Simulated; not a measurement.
# Charge state 0 of Hf_Al in AlN (F-43m), part 2 of 2

One charge state (0) of a substitutional impurity in AlN (F-43m), run in a cell of 54 host atoms with 1 Al taken out and 1 Hf put in.

Plane-wave PAW DFT, r2SCAN; relaxation and single points of a defect supercell.

So far: The starting structure; Relaxing the atoms, r2SCAN.

### 3. Single point

Level of this step: plane-wave PAW DFT, r2SCAN; single point of a neutral defect supercell on the structure relaxed with r2SCAN; PAW set soft_1.

Defect states can disperse in a cell of this size, so the energy is taken again at a 2×2×2 shifted mesh, on the relaxed structure. This run also reports how far each state near the gap is spread, and the spin density at the nuclei.

The sampling is now a 2×2×2 shifted mesh.

File q0_M1.point/input.yaml:

```yaml
crystal:
  checkpoint: "../q0_M1.relax.run"
  host: checkpoint
basis:
  ecutwfc: 500
  xc_grid: 2
hamiltonian:
  xc: r2scan
  pseudopotentials: { kind: paw, paw: { folder: soft_1 } }
kpoints:
  mp_grid: { grid: [2, 2, 2], shift: [0.5, 0.5, 0.5] }
magnetization:
  spin_polarized: true
  initial_magnetization: 1
  spin_locking: { lock_magnetization: hard }
scf:
  occupations: { method: fermi_dirac, width: 0.01 }
  max_iter: 60
output:
  forces: true
  eigenvalues: true
  charged_corrections:
    epsilon: 4.64
    static_epsilon: 8.51
    defect_position: [0.333333, 0.666667, 0.666667]
  eigenstates: { localisation: true }
  populations: true
  efg: {}
checkpoint:
  read: "../q0_M1.relax.run"
  write: "../q0_M1.point.run"
  compress: false
  write_wavefunctions: false
  write_every: 100000
```

Run with:

```console
$ dft run input.yaml --threads 4 --pin off --max-ram 7536MiB --backend cpu --events-out ev --progress --plain --runs-dir out
```

Numbers of over 12 decimals in the logs are rounded to 6 here.

What it wrote:

```text
[...]
crystal.checkpoint: the structure is that of <dir>, a `relax` run, at its step 6: its result, under r2scan at a charge of 0 e; 54 atoms read, 0 with a starting moment; crystal.structure_sha256 for this input is
Hf: output.efg is read without spin–orbit coupling, which moves field gradients at and beside such atoms by some per cent and up to a factor of two; PAW files take it under magnetization.noncollinear and magnetization.spin_orbit
[...]
Crystal: 54 atoms, lattice volume = 563.102 Å³
Basis set: ecut = 500 eV, 14331 PW (Γ), exchange–correlation on 144×144×144 points (8 copies of the dense FFT grid, shifted against one another)
Bands: 174, of which v1, the nominal top of the filled ones, is band 120 counted from 1 (119 counted from 0)
Symmetry: 1 space group operations
[...]
k-points: 4 of 8 (time reversal used)
[...]
Stability of the state it starts from, as read at its close in the collinear treatment: not read, because the mixer in use, unlike msr1, does not test its closes by its own steps (another_mixer); its run was given moments
Starting moments: Σ|m| = 1 μB on 54 of 54 sites; this step starts from the density that it was given
[...]
SCF iter  11: F=-40258.799791 eV  HF=-40258.799791 eV  |F-HF|=1.08e-9  |Δ(HF+E_count)|=   5.56e-9  Δρ=8.51e-7 (↑8.31e-7 ↓8.51e-7)  dr2=9.27e-9  dr2_τ=1.28e-10  dr2_m=2.01e-10  M=1.000 μB ∫|m|=1.069 μB  ethr=1.49e-11  ⟨swp⟩=2.5  Hψ=2428  notcnv=0
SCF 1 converged in 11 iterations: F = -40258.799791 eV  dr2 = 9.27e-9
[...]
this state was not tested for a lower state beside it, because the mixer in use, unlike msr1, does not test its closes by its own steps (another_mixer; see scf.mixing.algorithm and scf.lower_state_search)
SCF converged after 11 iterations
Magnetization: 1.0000 μB (120.0000 up, 119.0000 down)
Absolute magnetization: 1.0689 μB (∫|ρ↑−ρ↓|, with the PAW one-centre terms)
[...]
Per-site moments (μB) at R_I (Å): [(0.000470368, 0.778563), (0.00108223, 0.779746), (0.000453574, 0.779101), [... 51 left out ...]
Free energy (F): -40258.799791 eV
[...]
Internal energy: -40258.799791 eV  (E = F + TS)
E sigma→0 (E₀):  -40258.799791 eV
Fermi energy:    11.094313 (↑ 11.221457, ↓ 9.263444) eV
[...]
--- Forces (eV/Å), atoms counted from 1 ---
  atom   1  Al     0.05429873     0.05451610     0.05377053
  atom   2  N     -0.03907489    -0.03318800    -0.03231237
  [... 15 atoms left out ...]
  atom  18  N     -0.10970910     0.08035838     0.06612953
  [... 4 atoms left out ...]
  atom  23  Al     0.04214944    -0.01919059     0.05693552
  [... 6 atoms left out ...]
  atom  30  N     -0.11707850    -0.07652142     0.07253813
  atom  31  Al     0.04074533     0.05311256    -0.01954160
  [... 2 atoms left out ...]
  atom  34  N     -0.10670347     0.08336124    -0.08376824
  atom  35  Hf     0.31751721    -0.22196624    -0.20093954
  atom  36  N     -0.13596898     0.03430883     0.03255093
  [... 10 atoms left out ...]
  atom  47  Al    -0.14600443     0.20857814    -0.15315867
  [... 3 atoms left out ...]
  atom  51  Al    -0.15855413    -0.15348075     0.20979272
  [... 1 atom left out ...]
  atom  53  Al     0.18012088     0.17979419     0.17489793
  [... 1 atom left out ...]
  max |Σ_I F_I| component: 4.10e-3 eV/Å
--- PAW observables at the nuclei: V_zz in 10²¹ V/m², potentials from the cell's mean, atoms counted from 1 ---
  [... 34 lines on atoms farther from the defect left out ...]
  atom  18  N  V_zz =    -1.902452   η = 0.0215   by run symmetry: allowed
            electrostatic potential = -517.064648 V   contact ρ = 1411.608297 e/Å³   contact ρ_s (e/Å³): all electrons +0.145941, valence +0.171503
  [... 8 lines on atoms farther from the defect left out ...]
  atom  23  Al V_zz =    -0.736477   η = 0.6366   by run symmetry: allowed
[...]
atom  30  N  V_zz =    -2.160340   η = 0.1234   by run symmetry: allowed
[...]
atom  31  Al V_zz =    -0.740273   η = 0.6435   by run symmetry: allowed
[...]
atom  34  N  V_zz =    -2.143410   η = 0.1236   by run symmetry: allowed
[...]
atom  35  Hf V_zz =   -12.123630   η = 0.2087   by run symmetry: allowed
[...]
atom  36  N  V_zz =    -2.102431   η = 0.1028   by run symmetry: allowed
[...]
atom  47  Al V_zz =    +0.658618   η = 0.1779   by run symmetry: allowed
[...]
atom  51  Al V_zz =    +0.650998   η = 0.1550   by run symmetry: allowed
[...]
atom  53  Al V_zz =    +0.701965   η = 0.0990   by run symmetry: allowed
[...]
--- Band table (eV; the first three rows and the last of 8) ---
[...]
[... further k-points left out ...]
--- Löwdin populations: 54 sites ---
  site symbol       q [e]    m [muB]
     0     Al      1.8895     0.0050
     1      N      6.0449     0.0019
  [... 15 atoms left out ...]
    17      N      5.9759     0.0440
  [... 4 atoms left out ...]
    22     Al      1.8979     0.0099
  [... 6 atoms left out ...]
    29      N      5.9368     0.0125
    30     Al      1.8978     0.0100
  [... 2 atoms left out ...]
    33      N      5.9373     0.0126
    34     Hf     24.8554     0.2232
    35      N      5.9366     0.0120
  [... 10 atoms left out ...]
    46     Al      1.9497     0.0869
  [... 3 atoms left out ...]
    50     Al      1.9496     0.0870
  [... 1 atom left out ...]
    52     Al      1.9520     0.0901
  [... 1 atom left out ...]
  spilling = 0.007558 (of n_electrons = 239.000000)
```

Elapsed: 1.9 min, on 4 threads of Intel Xeon Platinum 8259CL at 2.50GHz (Skylake/Cascade Lake), shared host; peak memory 3.2 GiB.

In the SCF lines HF is the Harris–Foulkes energy and dr2 the Hartree energy of the density residual, in eV; the loop may stop once dr2 is under the threshold and the program's other checks hold. Hψ counts applications of the Hamiltonian.

Under r2SCAN at a 2×2×2 shifted mesh the largest force component on this structure is 0.32 eV/Å, so it isn't at rest in these settings.

States next to the filling edge at the first k-point, on the run's own zero (eigenstates.tsv). The participation number counts the atoms that a state is spread over, of 54; bands count from 0.

```
spin  band  energy (eV)  occupation  participation  largest share on  share
down   113        6.821        1.00           27.7               N20   0.08
down   114        6.872        1.00           25.4               N12   0.07
down   115        6.922        1.00           28.9               N54   0.09
down   116        6.973        1.00           24.5               N42   0.08
down   117        7.106        1.00           30.0                N2   0.06
down   118        7.142        1.00           26.1               N54   0.07
down   119       11.969        0.00           23.6              Hf35   0.16
down   120       12.045        0.00           19.5              Hf35   0.19
down   121       12.168        0.00           29.2              Hf35   0.13
down   122       12.448        0.00           51.0              Hf35   0.04
down   123       12.685        0.00           15.5              Hf35   0.22
  up   114        6.863        1.00           25.3               N12   0.07
  up   115        6.905        1.00           30.0               N54   0.09
  up   116        6.962        1.00           24.7               N42   0.08
  up   117        7.097        1.00           29.2                N2   0.06
  up   118        7.132        1.00           26.3               N54   0.07
  up   119       10.819        1.00           12.9              Hf35   0.18
  up   120       11.983        0.00           18.5              Hf35   0.19
  up   121       12.010        0.00           21.5              Hf35   0.17
  up   122       12.321        0.00           35.7              Hf35   0.11
  up   123       12.564        0.00           28.6              Hf35   0.14
  up   124       12.651        0.00           13.7              Hf35   0.24
```

Under r2SCAN at the first k-point of a 2×2×2 shifted mesh, the highest filled state is spin up, spread over 13 of 54 atoms, and the lowest empty one, 1.15 eV above it, is spin down, spread over 24 of 54 atoms.

Löwdin populations of the atoms near the centre, and their excess over far atoms of the same element, which can also hold differences between inequivalent host sites (the log counts sites from 0):

```
atom  distance from the centre (Å)  electrons  excess
Hf35                          0.08     24.855       -
 N18                          2.01      5.976  -0.075
 N36                          2.04      5.937  -0.115
 N30                          2.05      5.937  -0.114
 N34                          2.05      5.937  -0.114
Al53                          3.06      1.952   0.062
Al51                          3.06      1.950   0.060
Al47                          3.06      1.950   0.060
```

The largest moments in the atoms' spheres: Hf35 0.06, N46 0.02, N52 0.02, N48 0.02, N18 0.02, N34 0.01 μB.

Contact couplings A = (2/3) μ0 ge μB gN μN ρs / (2S h), for each element's most abundant magnetic isotope:

```
atom  isotope  distance from the centre (Å)  contact spin density (e/Å³)  A (MHz)
Hf35    177Hf                          0.08                         2.07     55.7
 N46      14N                          3.67                        0.356     17.1
 N48      14N                          3.68                        0.344     16.5
 N52      14N                          3.68                        0.344     16.5
 Al9     27Al                          5.35                       0.0551      9.5
Al11     27Al                          5.35                       0.0442      7.6
Al15     27Al                          5.35                       0.0442      7.6
 N18      14N                          2.01                        0.146      7.0
 N34      14N                          2.05                        0.109      5.2
 N30      14N                          2.05                        0.109      5.2
```

From the caveats of place-levels on the r2SCAN run of this state at a 2×2×2 shifted mesh, each cut to its opening words:

- charge 0 (1 μB): its alignment with the host at atomic sites is doubtful: the mean over the far sites moves by +0.0815 eV from their farther parts to their nearer, more than [...]
- charge 0 (1 μB): flagged: stability check not made

### 4. Outcome

| Item | Value |
| --- | --- |
| charge | 0 |
| total moment | 1.00 μB, locked in the input |
| energy gained in the first finished relaxation of this state as set up | 2.61 eV, from the randomly displaced start |
| largest displacement from the ideal sites | 0.16 Å |
| neighbours of Hf35 | N 2.02, N 2.02, N 2.02, N 2.09, Al 2.99, Al 2.99, Al 2.99 Å |
| move of Hf35 off its site | 0.08 Å |
| highest filled state at the first k-point | spin up, spread over 13 of 54 atoms |
| lowest empty state at the first k-point | 1.15 eV above it, spin down, spread over 24 of 54 atoms |

In words: At charge 0 the cell relaxes by 2.61 eV from its start (a figure that depends in part on that start) in its first finished relaxation; after the last one (r2SCAN) atoms stand up to 0.16 Å from the ideal sites; at the first k-point the highest filled state is spread over 13 of 54 atoms and the lowest empty one lies 1.15 eV above it. place-levels (r2SCAN) holds charge 0 at 1 μB, and puts (+1/0) at 3.85 eV and (0/−1) at 4.37 eV (with band filling) above the valence top, with a gap of 3.92 eV. The energy fell by 2.613 eV from the randomly displaced start; against the sites as typed, N30 ends farthest off, by 0.16 Å. Keep in mind: r2SCAN makes the gap too small and tends to spread out bound carriers; spin–orbit coupling, which can matter with heavy atoms, is left out; force components of up to 0.32 eV/Å remain in a run at the final settings.

[Logs are printed without paths, hosts, clocks, repeated set-up lines and the standing remarks that a program may print on its own settings, such as how far it seeks lower states.]

[Hosts, paths, dates, database ids (printed as entryN), source tags and the programs' standing remarks are cut or masked in the printed files.]

[A defect's name tells the site on which it was built; relaxed atoms can leave that site.]

[For some hosts the program warned that the k-mesh of the response run may be too coarse for force constants and the static dielectric constant; such warnings are not shown here.]
